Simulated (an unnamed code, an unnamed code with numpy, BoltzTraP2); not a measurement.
# NaHO: band edges, effective masses and transport, part 2 of 3

How do electrons and holes move in NaHO? Find the band edges, their curvature and the transport coefficients against doping.

unnamed code; DFT PBEsol, scalar-relativistic, plane waves, PAW.

So far, gap on the ground-state mesh (eV): step 2 (a first look on a coarse mesh) 3.20; step 3 (relaxing the structure) 3.40; step 4 (tight relaxation) 3.40; step 6 (curvature at the band edges) 3.40.

### 7. Boltzmann transport at constant relaxation time

Boltzmann transport with one relaxation time: doping only moves the chemical potential, and τ drops out of the Seebeck and Hall coefficients.

This step: DFT PBEsol, scalar-relativistic, plane waves, PAW (unnamed code with numpy post-processing).

This step gave:

```yaml
hole_density_of_states_mass_at_300_k: 8.16 m_e, all valleys
electron_density_of_states_mass_at_300_k: 0.436 m_e, all valleys; rough where light
gap_used: 3.402 eV
```

Rigid bands, constant relaxation time; rows that the mesh does not resolve are left out; y agrees with x. Transport, by row, the first 40 of 47 rows:

```
T (K)  doping (cm^-3, + holes)  mu - E_VBM (eV)  S x (uV/K)  S z (uV/K)  sigma/tau x (1/(Ω m s))  sigma/tau z (1/(Ω m s))  kappa_e/tau x (W/(m K s))  kappa_e/tau z (W/(m K s))  S² sigma/tau x (W/(m K² s))  S² sigma/tau z (W/(m K² s))  R_H, B along z (cm³/C)  Lorenz number (1e-8 V²/K²)  conductivity mass (m_e)  minority/majority carriers  mean S with tau ~ 1/DOS (uV/K)
  300                 -1.00e21            4.127         -14       -14.7                  4.96e19                  4.78e19                    3.63e14                    3.44e14                       9.68e9                      1.04e10                -0.00624                        2.42                    0.575                    2.80e-70                            -6.1
  300                 -3.00e20            3.752       -30.7       -32.3                  1.74e19                  1.58e19                    1.26e14                    1.14e14                      1.64e10                      1.64e10                 -0.0208                         2.4                    0.501                    1.80e-63                           -17.4
  300                 -1.00e20            3.574       -60.1       -61.3                  6.28e18                  5.53e18                    4.30e13                    3.80e13                      2.27e10                      2.08e10                 -0.0624                        2.28                    0.467                    5.40e-60                           -39.8
  300                 -1.00e19            3.423      -196.8        -198                  6.64e17                  5.72e17                    3.87e12                    3.38e12                      2.57e10                      2.24e10                  -0.623                        1.95                    0.445                    1.80e-56                          -156.4
  300                 -3.00e18            3.383      -293.6      -294.1                  2.00e17                  1.73e17                    1.12e12                    9.86e11                      1.73e10                      1.49e10                   -2.08                        1.88                    0.442                    2.80e-55                          -248.5
  300                 -1.00e18            3.353      -386.3      -386.4                  6.69e16                  5.77e16                    3.70e11                    3.26e11                       9.98e9                       8.62e9                   -6.23                        1.86                    0.441                    2.80e-54                          -339.2
  300                 -1.00e17            3.292      -583.7      -583.8                  6.69e15                  5.78e15                    3.68e10                    3.24e10                       2.28e9                       1.97e9                   -62.3                        1.84                    0.441                    2.90e-52                          -535.8
  300                  1.00e17           0.2242       962.8       967.5                  1.13e15                  6.79e14                     6.15e9                     3.95e9                       1.05e9                       6.35e8                    75.7                        1.85                     2.88                    2.90e-52                           907.5
  300                  1.00e18           0.1647       764.4       769.1                  1.13e16                  6.79e15                    6.15e10                    3.95e10                       6.59e9                       4.01e9                    7.57                        1.85                     2.88                    2.90e-54                           709.1
  300                  3.00e18           0.1363       669.8       674.5                  3.38e16                  2.04e16                    1.85e11                    1.18e11                      1.52e10                       9.26e9                    2.52                        1.85                     2.88                    3.30e-55                           614.5
  300                  1.00e19            0.105       566.1       570.9                  1.13e17                  6.78e16                    6.15e11                    3.95e11                      3.61e10                      2.21e10                   0.756                        1.85                     2.88                    2.90e-56                           510.9
  300                  3.00e19           0.0764       471.8       476.6                  3.38e17                  2.03e17                    1.85e12                    1.19e12                      7.53e10                      4.62e10                   0.252                        1.85                     2.88                    3.20e-57                           416.6
  300                  1.00e20           0.0442       369.1       374.2                  1.12e18                  6.76e17                    6.17e12                    3.96e12                      1.53e11                      9.47e10                  0.0751                        1.86                     2.89                    2.80e-58                           314.4
  300                  3.00e20            0.013       277.6       283.2                  3.34e18                  2.02e18                    1.86e13                    1.19e13                      2.58e11                      1.62e11                  0.0247                        1.88                     2.91                    2.80e-59                           224.1
  300                  1.00e21          -0.0275         184       190.6                  1.09e19                  6.62e18                    6.22e13                    3.98e13                      3.68e11                      2.40e11                 0.00714                        1.93                     2.98                    1.70e-60                           134.7
  600                 -1.00e21            4.123       -28.7       -30.8                  4.94e19                  4.75e19                    7.11e14                    6.85e14                      4.07e10                      4.50e10                -0.00624                         2.4                    0.578                    4.30e-35                           -12.7
  600                 -3.00e20            3.745       -59.8         -62                  1.73e19                  1.57e19                    2.37e14                    2.16e14                      6.18e10                      6.03e10                 -0.0208                        2.29                    0.505                    2.10e-31                           -35.4
  600                 -1.00e20            3.561      -111.8      -113.9                  6.17e18                  5.47e18                    7.76e13                    6.95e13                      7.72e10                      7.09e10                 -0.0625                         2.1                    0.475                    2.20e-29                           -78.6
  600                 -3.00e19            3.446        -194      -196.1                  1.91e18                  1.67e18                    2.22e13                    1.97e13                      7.19e10                      6.43e10                  -0.208                        1.94                    0.462                    6.90e-28                          -152.4
  600                 -1.00e19            3.373      -281.4      -283.4                  6.43e17                  5.61e17                    7.22e12                    6.40e12                      5.09e10                      4.51e10                  -0.625                        1.88                    0.457                    8.50e-27                          -236.1
  600                 -3.00e18            3.304      -382.4      -384.4                  1.94e17                  1.69e17                    2.14e12                    1.90e12                      2.83e10                      2.50e10                   -2.08                        1.85                    0.456                    1.10e-25                          -335.6
  600                 -1.00e18            3.246      -476.3      -478.2                  6.47e16                  5.63e16                    7.12e11                    6.31e11                      1.47e10                      1.29e10                   -6.25                        1.84                    0.455                    9.90e-25                            -429
  600                 -1.00e17            3.126      -674.4      -676.3                  6.47e15                  5.64e15                    7.11e10                    6.30e10                       2.94e9                       2.58e9                   -62.5                        1.84                    0.455                    1.00e-22                          -626.9
  600                  1.00e17           0.5072        1050        1058                  9.91e14                  6.31e14                     9.02e9                     6.13e9                       1.09e9                       7.07e8                    68.8                        1.54                     3.23                    1.00e-22                            1005
  600                  1.00e18           0.3881       851.2         860                  9.91e15                  6.31e15                    9.02e10                    6.13e10                       7.18e9                       4.67e9                    6.88                        1.54                     3.23                    1.00e-24                           806.2
  600                  3.00e18           0.3313       756.6       765.3                  2.97e16                  1.89e16                    2.71e11                    1.84e11                      1.70e10                      1.11e10                    2.29                        1.54                     3.23                    1.10e-25                           711.6
  600                  1.00e19            0.269       652.8       661.6                  9.91e16                  6.31e16                    9.02e11                    6.13e11                      4.22e10                      2.76e10                   0.688                        1.54                     3.24                    1.00e-26                           607.9
  600                  3.00e19            0.212       558.2         567                  2.97e17                  1.89e17                    2.70e12                    1.84e12                      9.26e10                      6.09e10                   0.229                        1.54                     3.24                    1.10e-27                           513.4
  600                  1.00e20           0.1491       454.8       463.5                  9.89e17                  6.30e17                    9.01e12                    6.13e12                      2.05e11                      1.35e11                  0.0686                        1.54                     3.24                    9.90e-29                           410.3
  600                  3.00e20           0.0905       360.9       369.7                  2.95e18                  1.89e18                    2.70e13                    1.84e13                      3.85e11                      2.58e11                  0.0228                        1.55                     3.26                    1.10e-29                           317.4
  600                  1.00e21            0.022       259.9       268.6                  9.68e18                  6.23e18                    8.95e13                    6.10e13                      6.54e11                      4.50e11                 0.00672                        1.56                      3.3                    8.40e-31                           219.5
  900                 -1.00e21            4.117       -42.9         -46                  4.91e19                  4.73e19                    1.04e15                    1.00e15                      9.06e10                      1.00e11                -0.00625                        2.35                    0.581                    3.10e-23                           -19.8
  900                 -3.00e20            3.733         -87       -90.2                  1.70e19                  1.56e19                    3.32e14                    3.08e14                      1.29e11                      1.26e11                 -0.0209                        2.18                    0.511                    1.40e-20                           -54.4
  900                 -1.00e20            3.538      -152.3      -155.2                  6.03e18                  5.39e18                    1.08e14                    9.85e13                      1.40e11                      1.30e11                 -0.0626                           2                    0.484                    5.30e-19                          -112.1
  900                 -3.00e19            3.401      -242.8      -245.7                  1.86e18                  1.64e18                    3.15e13                    2.85e13                      1.10e11                      9.92e10                  -0.209                        1.89                    0.473                    1.00e-17                          -197.6
  900                 -1.00e19            3.303      -333.3      -336.1                  6.24e17                  5.51e17                    1.04e13                    9.35e12                      6.94e10                      6.22e10                  -0.626                        1.86                     0.47                    1.10e-16                          -286.1
  900                 -3.00e18            3.205      -435.6      -438.4                  1.88e17                  1.66e17                    3.09e12                    2.79e12                      3.56e10                      3.18e10                   -2.09                        1.84                    0.469                    1.30e-15                          -387.5
  900                 -1.00e18            3.118      -529.8      -532.6                  6.27e16                  5.52e16                    1.03e12                    9.28e11                      1.76e10                      1.57e10                   -6.26                        1.84                    0.468                    1.20e-14                          -481.5
  900                 -1.00e17            2.939        -728      -730.8                  6.27e15                  5.52e15                    1.03e11                    9.28e10                       3.32e9                       2.95e9                   -62.6                        1.84                    0.468                    1.20e-12                          -679.7
  900                  1.00e17           0.8106        1091        1101                  8.82e14                  5.87e14                    1.04e10                     7.48e9                       1.05e9                       7.12e8                    68.5                        1.34                     3.59                    1.20e-12                            1057
```

Mean of the diagonal. Seebeck coefficient against p-type doping:

| p-type doping (cm^-3) | 300 K (μV/K) | 600 K (μV/K) | 900 K (μV/K) |
| --- | --- | --- | --- |
| 1.0e17 | 964 | 1052 | 1094 |
| 1.0e18 | 766 | 854 | 896 |
| 3.0e18 | 671 | 760 | 801 |
| 1.0e19 | 568 | 656 | 698 |
| 3.0e19 | 473 | 561 | 603 |
| 1.0e20 | 371 | 458 | 499 |
| 3.0e20 | 279 | 364 | 405 |
| 1.0e21 | 186 | 263 | 302 |

Density of states against energy, zero at the valence-band maximum; read off at these points:

```csv
energy (eV),density of states (states/eV/cell)
-1.500,0.301
-1.250,2.43
-1.000,2.37
-0.750,3.30
-0.620,4.51
-0.500,3.5
-0.250,2.68
0.000,0.300
0.250,0
0.500,0
0.750,0
1.000,0
1.250,0
1.500,0
1.750,0
2.000,0
2.250,0
2.500,0
2.750,0
3.000,0
3.250,0
3.500,0.021
3.750,0.0385
4.000,0.0620
4.250,0.0863
4.500,0.102
4.750,0.134
```

Settings: bands on 15×15×15 points, 1971 star functions (5 a point), sums on 81×81×81; no shift of the gap.

The thermal density-of-states mass of electrons, 0.44 mₑ, agrees with 0.43 mₑ from the curvature and the valley count.

### 8. The same bands in BoltzTraP2

A public code on the same bands checks the own sums.

This step: DFT PBEsol, scalar-relativistic, plane waves, PAW; rigid bands, constant relaxation time (BoltzTraP2 26.3.1).

Run with:

```sh
$ btp2 -vv -n 2 interpolate -m 8 -e -0.13 -E 0.13 boltztrap.boltztrap
$ btp2 -vv -n 2 integrate interpolation.bt2 250:800:250
```

It took 5.4 s on 2 threads of Arm Neoverse V1, shared host; peak memory 0.33 GiB; 5.7 s of CPU time.

[end of part 2 of 3]

[Launcher and loader lines and one remark on files are left out of these logs.]

[Logs are printed without paths, hosts, clocks, repeated set-up lines and the standing remarks that a program may print on its own settings, such as how far it seeks lower states.]

[Hosts, paths, dates, database ids (printed as entryN), source tags and the programs' standing remarks are cut or masked in the printed files.]
